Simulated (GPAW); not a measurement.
# Optical response of B2W, part 2 of 2

Aim: the dielectric function of B2W, and the optical constants that follow from it.

GPAW 26.7.0; DFT, PBE, plane-wave PAW (GPAW data sets), scalar-relativistic, RPA, optical limit.

So far. Step 2 (Ground state): There are states at the Fermi level within the smearing, so the occupations stay smeared and the carriers get a Drude term.

**4. Dielectric function, RPA (continued)**

Values under 1 per cm are given as 1; sum at mesh points, not converged in k. Absorption coefficient against photon energy:

| photon energy (eV) | E ∥ x (1/cm) | E ∥ z (1/cm) |
| --- | --- | --- |
| 0.492 | 6.9e5 | 9.8e5 |
| 1.010 | 8.3e5 | 8.7e5 |
| 1.486 | 8.8e5 | 1.1e6 |
| 1.985 | 9.4e5 | 1.2e6 |
| 2.508 | 1.1e6 | 1.3e6 |
| 3.018 | 9.6e5 | 1.3e6 |
| 3.510 | 1.1e6 | 1.3e6 |
| 3.980 | 9.5e5 | 1.2e6 |
| 4.516 | 6.9e5 | 1.0e6 |
| 4.981 | 5.6e5 | 9.2e5 |
| 5.515 | 4.6e5 | 9.0e5 |
| 6.021 | 5.8e5 | 9.8e5 |
| 6.494 | 1.0e6 | 1.1e6 |
| 6.985 | 1.1e6 | 1.4e6 |
| 7.496 | 1.3e6 | 1.3e6 |
| 8.026 | 1.7e6 | 1.6e6 |
| 8.516 | 1.5e6 | 1.4e6 |
| 9.023 | 2.0e6 | 1.8e6 |
| 9.483 | 2.3e6 | 2.2e6 |
| 10.026 | 2.2e6 | 1.8e6 |
| 10.519 | 2.6e6 | 1.9e6 |
| 11.029 | 2.7e6 | 2.1e6 |
| 11.479 | 2.8e6 | 2.7e6 |
| 12.023 | 2.7e6 | 2.7e6 |
| 12.504 | 2.7e6 | 2.9e6 |
| 13.000 | 2.7e6 | 3.2e6 |
| 13.512 | 2.7e6 | 2.7e6 |
| 14.040 | 2.7e6 | 2.6e6 |
| 14.493 | 2.6e6 | 2.6e6 |
| 14.960 | 2.6e6 | 2.7e6 |
| 15.536 | 2.6e6 | 2.6e6 |
| 16.031 | 2.7e6 | 2.5e6 |
| 16.541 | 2.6e6 | 2.3e6 |
| 16.959 | 2.5e6 | 2.4e6 |
| 17.496 | 2.5e6 | 2.3e6 |
| 18.049 | 2.3e6 | 2.1e6 |
| 18.504 | 2.2e6 | 2.3e6 |
| 18.969 | 2.2e6 | 2.2e6 |
| 19.447 | 2.1e6 | 1.9e6 |
| 20.061 | 2.0e6 | 2.1e6 |
| 20.438 | 2.2e6 | 1.9e6 |
| 20.953 | 2.0e6 | 1.8e6 |
| 21.482 | 2.0e6 | 1.8e6 |
| 22.024 | 1.9e6 | 1.9e6 |
| 22.440 | 1.8e6 | 1.8e6 |
| 23.009 | 1.6e6 | 1.5e6 |
| 23.446 | 1.8e6 | 1.6e6 |
| 24.042 | 1.6e6 | 1.6e6 |
| 24.500 | 1.6e6 | 1.4e6 |

The Im ε, E ∥ x has structure finer than the step of the table below, so its rows give means over 1 eV, whole bins alone (the curve runs from 0.305 to 25.0 eV). Peaks (eV: height): without local fields 0.7: 125; with local fields 0.7: 125.

Sum at mesh points, not converged in k. The Im ε, E ∥ x by photon energy; means over each step:

| photon energy (eV) | without local fields | with local fields |
| --- | --- | --- |
| 1 | 65.2 | 65.1 |
| 2 | 25.3 | 25.2 |
| 3 | 11.0 | 10.8 |
| 4 | 4.88 | 4.88 |
| 5 | 3.34 | 3.30 |
| 6 | 5.36 | 5.34 |
| 7 | 8.80 | 8.76 |
| 8 | 9.81 | 9.74 |
| 9 | 10.3 | 10.3 |
| 10 | 8.47 | 8.47 |
| 11 | 7.42 | 7.35 |
| 12 | 5.28 | 5.25 |
| 13 | 3.86 | 3.85 |
| 14 | 2.86 | 2.83 |
| 15 | 2.21 | 2.17 |
| 16 | 1.82 | 1.81 |
| 17 | 1.28 | 1.30 |
| 18 | 0.934 | 0.941 |
| 19 | 0.829 | 0.842 |
| 20 | 0.794 | 0.800 |
| 21 | 0.642 | 0.640 |
| 22 | 0.514 | 0.483 |
| 23 | 0.499 | 0.442 |
| 24 | 0.465 | 0.413 |

Sum at mesh points, not converged in k. The loss function −Im 1/ε at q → 0 by energy loss; read off at these points:

| energy loss (eV) | E ∥ x | E ∥ z |
| --- | --- | --- |
| 1.0 | 0.00707 | 0.00615 |
| 2.0 | 0.0292 | 0.0153 |
| 3.0 | 0.0609 | 0.0305 |
| 4.0 | 0.114 | 0.0464 |
| 4.8 | 0.293 | 0.162 |
| 5.0 | 0.316 | 0.214 |
| 6.0 | 0.0777 | 0.154 |
| 7.0 | 0.0849 | 0.120 |
| 8.0 | 0.0926 | 0.117 |
| 9.0 | 0.0895 | 0.127 |
| 10.0 | 0.120 | 0.172 |
| 11.0 | 0.112 | 0.151 |
| 12.0 | 0.130 | 0.129 |
| 13.0 | 0.150 | 0.0978 |
| 14.0 | 0.179 | 0.168 |
| 15.0 | 0.191 | 0.171 |
| 16.0 | 0.194 | 0.222 |
| 17.0 | 0.256 | 0.281 |
| 18.0 | 0.284 | 0.383 |
| 19.0 | 0.375 | 0.365 |
| 20.0 | 0.503 | 0.574 |
| 21.0 | 0.618 | 0.849 |
| 22.0 | 0.790 | 0.843 |
| 23.0 | 1.34 | 1.55 |
| 24.0 | 1.51 | 1.48 |
| 24.5 | 1.55 | 1.98 |
| 24.8 | 1.84 | 1.90 |

The reflectivity at normal incidence has structure finer than the step of the table below, so its rows give means over 1 eV, whole bins alone (the curve runs from 0.305 to 25.0 eV). Peaks (eV: height): E ∥ x 3.7: 68.2, 15.0: 57.7, 18.0: 61.1, 18.9: 61.4, 21.6: 55.7; E ∥ z 2.0: 82.7, 2.6: 82.4, 9.5: 47.7, 13.3: 66.0, 17.5: 61.0, 19.0: 61.0, 22.4: 48.2.

Sum at mesh points, not converged in k. Reflectivity at normal incidence against photon energy; means over each step:

| photon energy (eV) | E ∥ x (%) | E ∥ z (%) |
| --- | --- | --- |
| 1 | 84.5 | 88.4 |
| 2 | 73.3 | 77.2 |
| 3 | 67.1 | 76.3 |
| 4 | 55.1 | 68.3 |
| 5 | 21.4 | 40.9 |
| 6 | 25.3 | 30.7 |
| 7 | 33.9 | 33.8 |
| 8 | 38.5 | 34.7 |
| 9 | 42.3 | 37.2 |
| 10 | 43.8 | 37.2 |
| 11 | 49.0 | 35.9 |
| 12 | 53.1 | 46.3 |
| 13 | 54.0 | 59.4 |
| 14 | 54.0 | 56.5 |
| 15 | 54.0 | 58.8 |
| 16 | 55.6 | 59.7 |
| 17 | 56.9 | 55.3 |
| 18 | 57.2 | 53.0 |
| 19 | 53.8 | 55.3 |
| 20 | 49.1 | 48.5 |
| 21 | 51.1 | 45.1 |
| 22 | 52.7 | 43.7 |
| 23 | 44.7 | 38.1 |
| 24 | 42.6 | 34.8 |

From ε follow the optical constants at some laser and lamp lines:

| wavelength (nm) | n x | k x | R (%) x | 1/α x | n z | k z | R (%) z | 1/α z |
| --- | --- | --- | --- | --- | --- | --- | --- | --- |
| 1550 | 4.55 | 11.351 | 88.6 | 11 nm | 2.59 | 11.369 | 92.7 | 11 nm |
| 1064 | 2.93 | 6.672 | 80.5 | 13 nm | 3.21 | 7.647 | 83.1 | 11 nm |
| 633 | 2.18 | 4.871 | 74.2 | 10 nm | 2.33 | 6.478 | 82.5 | 7.8 nm |
| 532 | 2.24 | 4.565 | 71.4 | 9.3 nm | 2.61 | 5.670 | 77.0 | 7.5 nm |
| 450 | 1.29 | 3.751 | 73.3 | 9.5 nm | 1.68 | 4.748 | 77.4 | 7.5 nm |
| 365 | 1.55 | 3.370 | 65.3 | 8.6 nm | 1.29 | 3.715 | 72.9 | 7.8 nm |
| 193 | 2.74 | 1.567 | 33.4 | 9.8 nm | 1.91 | 1.753 | 33.8 | 8.8 nm |

A polished face would reflect 74 % of daylight and look light grey (CIE x = 0.312, y = 0.326 under D65).

**5. What came out**

In words: At this level (PBE, RPA) B2W is a metal. The mesh is too coarse to trust the carriers' weight, the reflectivity or the colour to better than tens of per cent. A polished face would reflect 74 % of daylight and look light grey (CIE x = 0.312, y = 0.326 under D65). The carriers' damping of 0.05 eV is typed, not computed; it shapes the response at the lowest energies. Spin-orbit coupling is left out although heavy atoms are present. In this version of GPAW the matrix elements of the optical limit are incomplete, which can lower ε − 1 by up to a tenth where first-row anions or d states rule, and shift it by more in d metals. GPAW's carrier term has the form −ωp²/(ω + i·rate)², which damps like twice the rate and fails at low energy, so the curves leave the lowest energies out. The sum runs over mesh points 0.13 Å⁻¹ apart with no interpolation, so peaks are partly noise of the mesh, and the Drude plasma energy, a sum over the Fermi surface, isn't converged.

Run times and hardware (GPAW, PBE, B2W, 3 atoms, cutoff 400 eV), all on 1 thread of Arm Neoverse V2, shared host:

| run | k-mesh | local-field cutoff | wall time |
| --- | --- | --- | --- |
| SCF | 9×9×7 | – | 6.2 s |
| states at fixed density | 18×18×18 | – | 53 s |
| dielectric function | 18×18×18 | 50 eV | 14 s |

Each time is that of one step. Some steps read the files of earlier runs, which need not all be listed here.

[Hosts, paths, dates, database ids (printed as entryN), source tags and the programs' standing remarks are cut or masked in the printed files.]
